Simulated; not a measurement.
# LiF (Fm-3m): F_i (8-fold void), q = 0, part 2 of 3

How does the lattice of LiF (Fm-3m) respond to F_i (8-fold void) at charge 0, and which states lie at the filling edge? The model is a cell of 54 host atoms with 1 F put in.

Plane-wave PAW DFT, PBEsol and HSE06; relaxation and single points of a defect supercell.

So far: Starting point; Geometry, PBEsol.

## (3) Geometry, HSE06

Level of this step: plane-wave PAW DFT, HSE06; relaxation of all atoms of a supercell; PAW set soft_1.

A change of functional changes the forces, most of all where a carrier localises, so the structure is relaxed again under HSE06.

The sampling is now the zone centre alone.

File q0_M1.hrelax/input.yaml:

```yaml
crystal:
  checkpoint: "../q0_M1.relax.run"
  host: checkpoint
basis:
  ecutwfc: 420
  xc_grid: 2
hamiltonian:
  xc: hse06
  pseudopotentials: { kind: paw, paw: { folder: soft_1 } }
kpoints:
  mp_grid: { grid: [1, 1, 1] }
magnetization:
  spin_polarized: true
  initial_magnetization: 1
  spin_locking: { lock_magnetization: hard }
scf:
  occupations: { method: fixed }
  max_iter: 60
output:
  forces: true
  charged_corrections:
    epsilon: 2.09
    static_epsilon: 9.46
    defect_position: [0.083333, 0.75, 0.75]
relax:
  f_tol: 0.03
  max_steps: 40
  escape_saddle: false
checkpoint:
  read: "../q0_M1.relax.run"
  write: "../q0_M1.hrelax.run"
  compress: false
  write_wavefunctions: true
  write_every: 100000
```

Run with:

```sh
> dft run input.yaml --threads 4 --pin off --max-ram 14131MiB --backend cpu --events-out ev --progress --plain --runs-dir out
```

Numbers of over 12 decimals in the logs are rounded to 6 here.

The log of the run:

```text
[...]
Warning: checkpoint.read: hamiltonian.xc differs: saved pbesol, current hse06; the SCF iterates under this deck's functional from the saved state
crystal.checkpoint: the structure is that of <dir>, a `relax` run, at its step 10: its result, under pbesol at a charge of 0 e; 55 atoms read, 0 with a starting moment; this deck's functional is hse06; crystal.structure_sha256 for this input is
exact exchange: scf.exx.singularity resolves to wigner_seitz, which cuts the screened interaction at the faces of the exchange supercell's Wigner-Seitz cell, so that each pair interacts once, at the shortest of its separations (the periodic images that this [...]
[...]
davidson cushion auto → on  (no smearing: the cushion is to keep the highest requested band from converging to the state above it; pin scf.eigensolver.cushion to override)
Crystal: 55 atoms, lattice volume = 434.138 Å³
Basis set: ecut = 420 eV, 8441 PW (Γ), exchange–correlation on 120×120×120 points (8 copies of the dense FFT grid, shifted against one another)
Bands: 194, of which v1, the nominal top of the filled ones, is band 139 counted from 1 (138 counted from 0)
Symmetry: 1 space group operations
[...]
k-points: 1
[...]
Starting moments: Σ|m| = 1 μB on 55 of 55 sites; this step starts from the density that it was given
[...]
iter 1 solved again at ethr=2.21e-4 eV; its pass at ethr=1.00e-1 eV (dr2=6.11e-1 eV) is discarded
[...]
SCF iter   9: F=-28239.490598 eV  HF=-28239.490598 eV  |F-HF|=1.17e-8  |Δ(HF+E_count)|=   2.00e-7  Δρ=1.97e-6 (↑1.74e-6 ↓1.97e-6)  dr2=1.08e-8  dr2_m=6.43e-9  M=1.000 μB ∫|m|=1.102 μB  ethr=4.41e-11  ⟨swp⟩=6.0  Hψ=1224  notcnv=0
SCF 1 converged in 9 iterations: F = -28239.490598 eV  dr2 = 1.08e-8
[...]
Exchange kernel: α = 0.2500, screened, ω = 0.2079 Å⁻¹, Wigner–Seitz truncation, v(0) = 756.1773 eV·Å³, q-mesh 1×1×1, nearest image of the exchange supercell L = 8.50 Å, pair-density grid 36×36×36, without the augmentation charges, whose exchange is taken in [...]
Frozen-core exchange: fock
[...]
SCF iter   8: F=-28237.667354 eV  HF=-28237.667355 eV  |F-HF|=8.46e-7  |Δ(HF+E_count)|=   7.03e-6  Δρ=1.18e-5 (↑1.12e-5 ↓1.18e-5)  dr2=1.09e-6  dr2_m=1.83e-7  M=1.000 μB ∫|m|=1.171 μB  ethr=1.23e-8  ⟨swp⟩=4.5  Hψ=1041  notcnv=0
SCF 2 stopped early in 8 iterations: F = -28237.667354 eV  dr2 = 1.09e-6
  Residual-converged pass: ⟨swp⟩=3.0  Hψ=844  notcnv=0  max |occ|·‖R‖ = 4.8e-6 eV (tolerance 6.7e-6 eV)  dr2=1.12e-6  dr2_m=1.82e-7  dr2_onsite=9.97e-8  max |Δocc| = 0.0e0
hybrid outer 1: dexx = +8.825e-2 eV, tail = 1.32e-4 eV
SCF iter   1: F=—  HF=-28237.668971 eV  |F-HF|=—  |Δ(HF+E_count)|=         —  Δρ=2.48e-5 (↑2.04e-5 ↓2.48e-5)  dr2=2.82e-6  dr2_m=3.01e-7  M=1.000 μB ∫|m|=1.171 μB  β_m=0.30  ethr=2.39e-7  ⟨swp⟩=3.0  Hψ=1004  notcnv=0
[...]
SCF iter   4: F=-28237.668972 eV  HF=-28237.668973 eV  |F-HF|=2.64e-8  |Δ(HF+E_count)|=   3.58e-7  Δρ=3.63e-6 (↑3.63e-6 ↓3.40e-6)  dr2=5.43e-8  dr2_m=7.36e-9  M=1.000 μB ∫|m|=1.171 μB  ethr=3.62e-10  ⟨swp⟩=4.0  Hψ=933  notcnv=0
SCF 3 converged in 4 iterations: F = -28237.668972 eV  dr2 = 5.43e-8
[...]
hybrid outer 2: dexx = +1.928e-6 eV, tail = 1.71e-7 eV, Δε = 1.77e-3 eV (about 6.86e-5 eV left of the loop's levels), ΔF = 1.10e-2 eV/Å (tail 1.28e-3)
WARN: the filled states extend beyond the cell (their overlap across the Brillouin zone is 0.353, against 0 in a metal and nearly 1 for localised states). With one k-point a hybrid's gap, moments and forces can then be wrong. [...]
this state was not tested for a lower state beside it, because the functional holds exact exchange (a hybrid, or Hartree-Fock), whose exchange loop this test does not read (fock_operator); [...]
relax step   1: F+E_penalty+E_count = -28237.66897287 eV  Δ(F+E_penalty+E_count) = +0.000e0 eV  max|allowed force component| = 4.412e-1 eV/Å  Δτ_max = 0.0000 Å  (21 SCF iters, accepted)
[...]
relax step   2: F+E_penalty+E_count = -28237.69392508 eV  Δ(F+E_penalty+E_count) = -2.495e-2 eV  max|allowed force component| = 2.692e-1 eV/Å  Δτ_max = 0.0218 Å  (12 SCF iters, dr2 threshold 1.22e-5 eV, accepted)
relax step   3: F+E_penalty+E_count = -28237.71578569 eV  Δ(F+E_penalty+E_count) = -2.186e-2 eV  max|allowed force component| = 1.620e-1 eV/Å  Δτ_max = 0.0405 Å  (12 SCF iters, dr2 threshold 4.53e-6 eV, accepted)
relax step   4: F+E_penalty+E_count = -28237.72189676 eV  Δ(F+E_penalty+E_count) = -6.111e-3 eV  max|allowed force component| = 1.325e-2 eV/Å  Δτ_max = 0.0612 Å  (13 SCF iters, dr2 threshold 9.50e-6 eV, accepted)
[...]
relax step   5: F+E_penalty+E_count = -28237.72189686 eV  Δ(F+E_penalty+E_count) = -1.022e-7 eV  max|allowed force component| = 1.348e-2 eV/Å  Δτ_max = 0.0000 Å  (4 SCF iters, accepted)
hybrid SCF converged: 2 outer / 4 inner (+0 warm-up), last move |dexx| = 7.89e-10 eV, tail = 7.90e-9 eV
Magnetization: 1.0000 μB (139.0000 up, 138.0000 down)
Absolute magnetization: 1.1563 μB (∫|ρ↑−ρ↓|, with the PAW one-centre terms)
[...]
Per-site moments (μB) at R_I (Å): [(1.27532543828891e-6, 0.803269), (-0.000172555, 0.803209), (1.2740681765352301e-6, 0.803209), [... 52 left out ...]
Free energy (F): -28237.721897 eV
[...]
Internal energy: -28237.721897 eV  (E = F + TS)
E sigma→0 (E₀):  -28237.721897 eV
Fermi energy:    0.678856 (↑ 0.678856, ↓ -0.237239) eV
[...]
--- Forces (eV/Å), atoms counted from 1 ---
  atom   1  Li    -0.00184920    -0.00338713     0.00336849
  atom   2  F      0.00131550     0.00209337     0.00225244
  [... 2 atoms left out ...]
  atom   5  Li     0.00063686    -0.00094356     0.00137244
  [... 6 atoms left out ...]
  atom  12  F      0.00205139    -0.00185690     0.00010188
  atom  13  Li     0.00273579     0.00792239    -0.00004066
  [... 2 atoms left out ...]
  atom  16  F      0.00307495    -0.00052901    -0.00318515
  atom  17  Li    -0.00822215    -0.00289153     0.00006434
  atom  18  F      0.00116803    -0.00278623    -0.00285074
  [... 16 atoms left out ...]
  atom  35  Li    -0.00061733     0.00050611     0.00010002
  [... 13 atoms left out ...]
  atom  49  Li     0.00084171    -0.00066849    -0.00123430
  [... 4 atoms left out ...]
  atom  54  F      0.00784269    -0.00563255    -0.00067736
  atom  55  F     -0.01253006     0.01347705     0.00016585
  max |Σ_I F_I| component: 9.54e-5 eV/Å
--- Band table (eV) ---
[...]
guard bands above this table: 18 of the run's 194 bands. The solve was not asked for them (output.publish_guard_bands: true or output.eigenvalues: true publishes all)
--- Relaxed structure (5 steps of the walk, 5 accepted, 0 SCFs on fresh bases) ---
  F+E_penalty+E_count = -28237.72189686 eV   max|allowed force component| = 1.348e-2 eV/Å
  atoms:
    - { symbol: Li, position: [0.009165, 0.000128, -0.002255] }
    - { symbol: F, position: [0.169955, 0.163273, 0.169732] }
    [... 2 atoms left out ...]
    - { symbol: Li, position: [-0.000418, -0.008610, 0.671512] }
    [... 6 atoms left out ...]
    - { symbol: F, position: [0.189799, 0.479238, 0.832473] }
    - { symbol: Li, position: [0.017724, 0.651328, 0.023442] }
    [... 2 atoms left out ...]
    - { symbol: F, position: [0.174678, 0.829419, 0.493172] }
    - { symbol: Li, position: [0.017731, 0.651326, 0.641488] }
    - { symbol: F, position: [0.174684, 0.829412, 0.836709] }
    [... 16 atoms left out ...]
    - { symbol: Li, position: [0.335659, 0.659716, 0.669304] }
    [... 13 atoms left out ...]
    - { symbol: Li, position: [0.677707, 0.669392, -0.006562] }
    [... 4 atoms left out ...]
    - { symbol: F, position: [0.719391, 0.949823, 0.832376] }
    - { symbol: F, position: [-0.066685, 0.735637, 0.832508] }
```

It took 4.4 min on 4 threads of Arm Neoverse V1, shared host; peak memory 1.3 GiB.

The steps of the relaxation:

| step | energy less that of the first step (eV) | largest force component (eV/Å) |
| --- | --- | --- |
| 1 | 0.0000 | 0.4412 |
| 2 | -0.0250 | 0.2692 |
| 3 | -0.0468 | 0.1620 |
| 4 | -0.0529 | 0.0132 |
| 5 | -0.0529 | 0.0135 |

The atoms that moved most (Å):

| atom | dx | dy | dz | length |
| --- | --- | --- | --- | --- |
| F54 | -0.072 | 0.072 | 0.003 | 0.101 |
| F24 | -0.047 | 0.047 | 0.000 | 0.067 |
| Li49 | -0.006 | 0.003 | -0.062 | 0.063 |
| Li5 | -0.002 | 0.005 | 0.060 | 0.061 |
| Li25 | -0.038 | -0.029 | 0.000 | 0.047 |
| Li29 | 0.028 | 0.038 | 0.001 | 0.047 |
| Li37 | 0.006 | -0.031 | -0.005 | 0.032 |
| Li41 | 0.031 | -0.006 | 0.001 | 0.032 |

The largest force component ends at 0.0135 eV/Å, within the tolerance of 0.03 eV/Å. The energy fell by 0.05 eV.

Neighbours of F55 at the end:

| atom | distance (Å) |
| --- | --- |
| Li17 | 1.774 |
| Li13 | 1.775 |
| F54 | 1.819 |
| Li49 | 2.095 |
| Li5 | 2.096 |
| F12 | 2.180 |
| F48 | 2.565 |
| F44 | 2.565 |
| F16 | 2.565 |
| F18 | 2.565 |

## (4) Levels and charges at this geometry

This run also reports how far each state near the gap is spread, and the spin density at the nuclei.

File q0_M1.hyb/input.yaml:

```yaml
crystal:
  checkpoint: "../q0_M1.hrelax.run"
  host: checkpoint
basis:
  ecutwfc: 420
  xc_grid: 2
hamiltonian:
  xc: hse06
  pseudopotentials: { kind: paw, paw: { folder: soft_1 } }
kpoints:
  mp_grid: { grid: [1, 1, 1] }
magnetization:
  spin_polarized: true
  initial_magnetization: 1
  spin_locking: { lock_magnetization: hard }
scf:
  occupations: { method: fermi_dirac, width: 0.01 }
  max_iter: 60
output:
  forces: true
  charged_corrections:
    epsilon: 2.09
    static_epsilon: 9.46
    defect_position: [0.083333, 0.75, 0.75]
  eigenvalues: true
  eigenstates: { localisation: true }
  populations: true
  efg: {}
  write_density: true
  write_potential: true
  volumetric_format: npy
checkpoint:
  read: "../q0_M1.hrelax.run"
  write: "../q0_M1.hyb.run"
  compress: false
  write_wavefunctions: false
  write_every: 100000
```

The log of the run:

```text
[...]
Warning: checkpoint.read: where the exact-exchange loop starts from the saved orbitals it accepts no state on its first cycle, because this run fills its levels by another recipe than the state's run did (scf.occupations, or the total moment that [...]
[...]
Crystal: 55 atoms, lattice volume = 434.138 Å³
Basis set: ecut = 420 eV, 8441 PW (Γ), exchange–correlation on 120×120×120 points (8 copies of the dense FFT grid, shifted against one another)
Bands: 194, of which v1, the nominal top of the filled ones, is band 139 counted from 1 (138 counted from 0)
Symmetry: 1 space group operations
[...]
k-points: 1
[...]
Stability of the state it starts from, as read at its close in the collinear treatment: not read, because the functional holds exact exchange (a hybrid, or Hartree-Fock), whose exchange loop this test does not read (fock_operator); its run was given moments
[...]
atom  49  Li V_zz =    +0.038716   η = 0.8334   by run symmetry: allowed
[...]
atom  54  F  V_zz =   +21.844161   η = 0.1038   by run symmetry: allowed
[...]
atom  55  F  V_zz =   +18.163993   η = 0.0645   by run symmetry: allowed
[...]
--- Band table (eV) ---
[...]
--- Löwdin populations: 55 sites ---
  site symbol       q [e]    m [muB]
     0     Li      2.2090    -0.0000
     1      F      7.7437    -0.0001
  [... 2 atoms left out ...]
     4     Li      2.2055    -0.0019
  [... 6 atoms left out ...]
    11      F      7.7016     0.0684
    12     Li      2.2068    -0.0015
  [... 2 atoms left out ...]
    15      F      7.7434     0.0000
    16     Li      2.2068    -0.0015
    17      F      7.7434     0.0000
  [... 16 atoms left out ...]
    34     Li      2.2087    -0.0007
  [... 13 atoms left out ...]
    48     Li      2.2055    -0.0019
  [... 4 atoms left out ...]
    53      F      7.4014     0.4639
    54      F      7.4510     0.4034
  spilling = 0.004727 (of n_electrons = 277.000000)
[key lines of the parts left out:]
Magnetization: 1.0000 μB (139.0000 up, 138.0000 down)
Free energy (F): -28237.721897 eV
Fermi energy:    2.583197 (↑ 5.962464, ↓ 2.125148) eV
```

Elapsed: 71 s, on 4 threads; peak memory 1.2 GiB; 4.4 min of CPU time.

States next to the filling edge at the first k-point, on the run's own zero (eigenstates.tsv). The participation number counts the atoms that a state is spread over, of 55; bands count from 0.

| spin | band | energy (eV) | occupation | participation | largest share on | share |
| --- | --- | --- | --- | --- | --- | --- |
| down | 132 | -0.543 | 1.00 | 13.5 | F2 | 0.08 |
| down | 133 | -0.516 | 1.00 | 20.1 | F54 | 0.09 |
| down | 134 | -0.445 | 1.00 | 23.6 | F24 | 0.06 |
| down | 135 | -0.398 | 1.00 | 24.2 | F24 | 0.07 |
| down | 136 | -0.360 | 1.00 | 6.7 | F12 | 0.34 |
| down | 137 | -0.237 | 1.00 | 4.7 | F24 | 0.43 |
| down | 138 | 4.487 | 0.00 | 2.9 | F54 | 0.43 |
| down | 139 | 11.253 | 0.00 | 52.9 | Li39 | 0.02 |
| down | 140 | 12.660 | 0.00 | 42.1 | Li39 | 0.04 |
| down | 141 | 12.734 | 0.00 | 40.0 | F4 | 0.05 |
| down | 142 | 12.791 | 0.00 | 41.3 | F52 | 0.05 |
| up | 133 | -0.555 | 1.00 | 13.1 | F34 | 0.11 |
| up | 134 | -0.542 | 1.00 | 13.5 | F6 | 0.08 |
| up | 135 | -0.508 | 1.00 | 24.6 | F28 | 0.06 |
| up | 136 | -0.458 | 1.00 | 24.8 | F2 | 0.06 |
| up | 137 | -0.424 | 1.00 | 26.3 | F24 | 0.06 |
| up | 138 | 0.679 | 1.00 | 4.2 | F24 | 0.28 |
| up | 139 | 11.246 | 0.00 | 52.9 | Li39 | 0.02 |
| up | 140 | 12.658 | 0.00 | 42.2 | Li39 | 0.04 |
| up | 141 | 12.732 | 0.00 | 40.0 | F4 | 0.05 |
| up | 142 | 12.750 | 0.00 | 41.8 | F52 | 0.05 |
| up | 143 | 12.788 | 0.00 | 41.9 | F20 | 0.05 |

Under HSE06 at the zone centre alone, the highest filled state is spin up, spread over 4 of 55 atoms, and the lowest empty one, 3.81 eV above it, is spin down, spread over 3 of 55 atoms.

Löwdin populations of the atoms near the centre, and their excess over far atoms of the same element, which can also hold differences between inequivalent host sites (the log counts sites from 0):

| atom | distance from the centre (Å) | electrons | excess |
| --- | --- | --- | --- |
| F55 | 1.14 | 7.451 | -0.288 |
| Li5 | 1.68 | 2.206 | -0.002 |
| Li35 | 1.75 | 2.209 | 0.001 |
| F16 | 1.78 | 7.743 | 0.005 |
| F18 | 1.79 | 7.743 | 0.005 |
| F12 | 1.88 | 7.702 | -0.037 |
| Li17 | 1.90 | 2.207 | -0.001 |
| Li13 | 1.91 | 2.207 | -0.001 |

The largest moments in the atoms' spheres: F54 0.45, F55 0.39, F24 0.10, F12 0.07, Li5 0.00, Li49 0.00 μB.

Contact couplings A = (2/3) μ0 ge μB gN μN ρs / (2S h), for each element's most abundant magnetic isotope:

| atom | isotope | distance from the centre (Å) | contact spin density (e/Å³) | A (MHz) |
| --- | --- | --- | --- | --- |
| F55 | 19F | 1.14 | 0.800 | 499.0 |
| F54 | 19F | 2.59 | 0.659 | 410.6 |
| F24 | 19F | 4.12 | 0.245 | 152.7 |
| F12 | 19F | 1.88 | 0.128 | 79.9 |
| F40 | 19F | 3.34 | -0.00988 | -6.2 |
| F42 | 19F | 3.34 | -0.00988 | -6.2 |
| F36 | 19F | 4.34 | -0.00987 | -6.2 |
| F32 | 19F | 4.34 | -0.00986 | -6.1 |
| F16 | 19F | 1.78 | -0.00759 | -4.7 |
| F48 | 19F | 3.34 | -0.00759 | -4.7 |

Spin density in the ac plane at fractional y = 0.750, through the centre, with atoms of F within 0.45 Å of it.

Ten even steps from '0' (-0.06 × 1e-1 e/Å³) to '9' (9.29 × 1e-1 e/Å³), each cell a mean:
```
000000000000000000000000
000000000000000000000000
000000000000000000001410
000000000000000000001991
000000000000000000000351
000000000000000000000000
000000000000000000000000
000000000000000000000000
000000000000000000000000
000000000000000000000000
000000000000000000000000
000000000000000000000000
000000000000000000000000
000000000000000000000000
000000000000000000000000
000000000000000000000000
000000000000000000000000
000000000000000000000000
000000000000000000000000
000000000000000000000000
000000000000000000000000
000000000000000000000000
000000000000000000000000
000000000000000000000000
```
Columns run along a (8.5 Å), rows up along c (8.5 Å). Atoms in or near the plane, at fractional coordinates: F at (0.93, 0.83).

Electrostatic potential energy in the ac plane at fractional y = 0.750, through the centre, with atoms of F within 0.45 Å of it. With pseudopotentials it is smooth inside the atoms' cores, unlike the true potential.

Ten even steps from '_' (-18 eV) to '@' (8 eV), each cell a mean:
```
**%%@@@@@@@@**----##@@@@@@@@**----**@@@@@@@@%%**
%%%%@@%%**%%%%**++##%%%%%%@@%%**==**%%@@%%++##%%
@@@@@@**..::%%%%%%%%%%**::==@@%%####%%@@--____==
**@@@@%%--__**@@@@@@@@##::..##@@@@@@@@@@==______
::@@@@@@%%**##@@@@@@@@@@##++##@@@@@@@@@@%%..____
==@@@@@@@@@@@@@@@@@@@@@@@@@@@@@@@@@@@@@@@@##::__
%%@@@@@@@@%%%%%%@@@@@@@@@@%%%%%%@@@@@@@@@@@@%%##
%%@@@@@@@@%%**++##@@@@@@@@%%**++##@@@@@@@@@@%%%%
##%%@@@@@@%%**==++%%@@@@@@%%**==++%%@@@@@@@@##**
**%%@@@@%%@@%%****%%@@%%##@@%%****%%@@%%##%%%%**
##%%%%**..--%%%%%%%%@@**..--%%%%%%%%@@**..--%%%%
%%%%@@%%::__**@@@@@@@@%%--__**@@@@@@@@%%::__**@@
@@@@@@@@##==**@@@@@@@@@@%%++##@@@@@@@@@@##++##@@
@@@@@@@@@@%%%%@@@@@@@@@@@@@@@@@@@@@@@@@@@@%%%%@@
@@@@@@@@@@%%%%%%@@@@@@@@@@%%%%%%@@@@@@@@@@%%%%%%
##%%@@@@@@%%**++**%%@@@@@@%%**++##@@@@@@@@%%**++
++##@@@@@@@@**--==##@@@@@@@@##==++%%@@@@@@%%**==
++##@@%%##%%%%**==##%%##**%%%%****%%@@%%##%%%%**
%%%%@@**..--%%%%##%%%%**..--%%%%%%%%@@**..--%%%%
@@@@@@%%--__**@@@@@@@@%%--..##@@@@@@@@%%::__**@@
@@@@@@@@%%++##@@@@@@@@@@%%##%%@@@@@@@@@@%%++##@@
@@@@@@@@@@@@@@@@@@@@@@@@@@@@@@@@@@@@@@@@@@@@%%@@
%%@@@@@@@@%%%%%%%%@@@@@@@@%%%%%%%%@@@@@@@@@@%%##
**%%@@@@@@%%**==**%%@@@@@@%%**==**%%@@@@@@@@##**
```
Columns run along a (8.5 Å; values clipped at the 3rd and 97th percentile), rows up along c (8.5 Å). Atoms in or near the plane, at fractional coordinates: F at (0.93, 0.83).

(Continued in part 3 of 3.)

[Logs are printed without paths, hosts, clocks, repeated set-up lines and the standing remarks that a program may print on its own settings, such as how far it seeks lower states.]

[Hosts, paths, dates, database ids (printed as entryN), source tags and the programs' standing remarks are cut or masked in the printed files.]

[A defect's name tells the site on which it was built; relaxed atoms can leave that site.]

[For some hosts the program warned that the k-mesh of the response run may be too coarse for force constants and the static dielectric constant; such warnings are not shown here.]
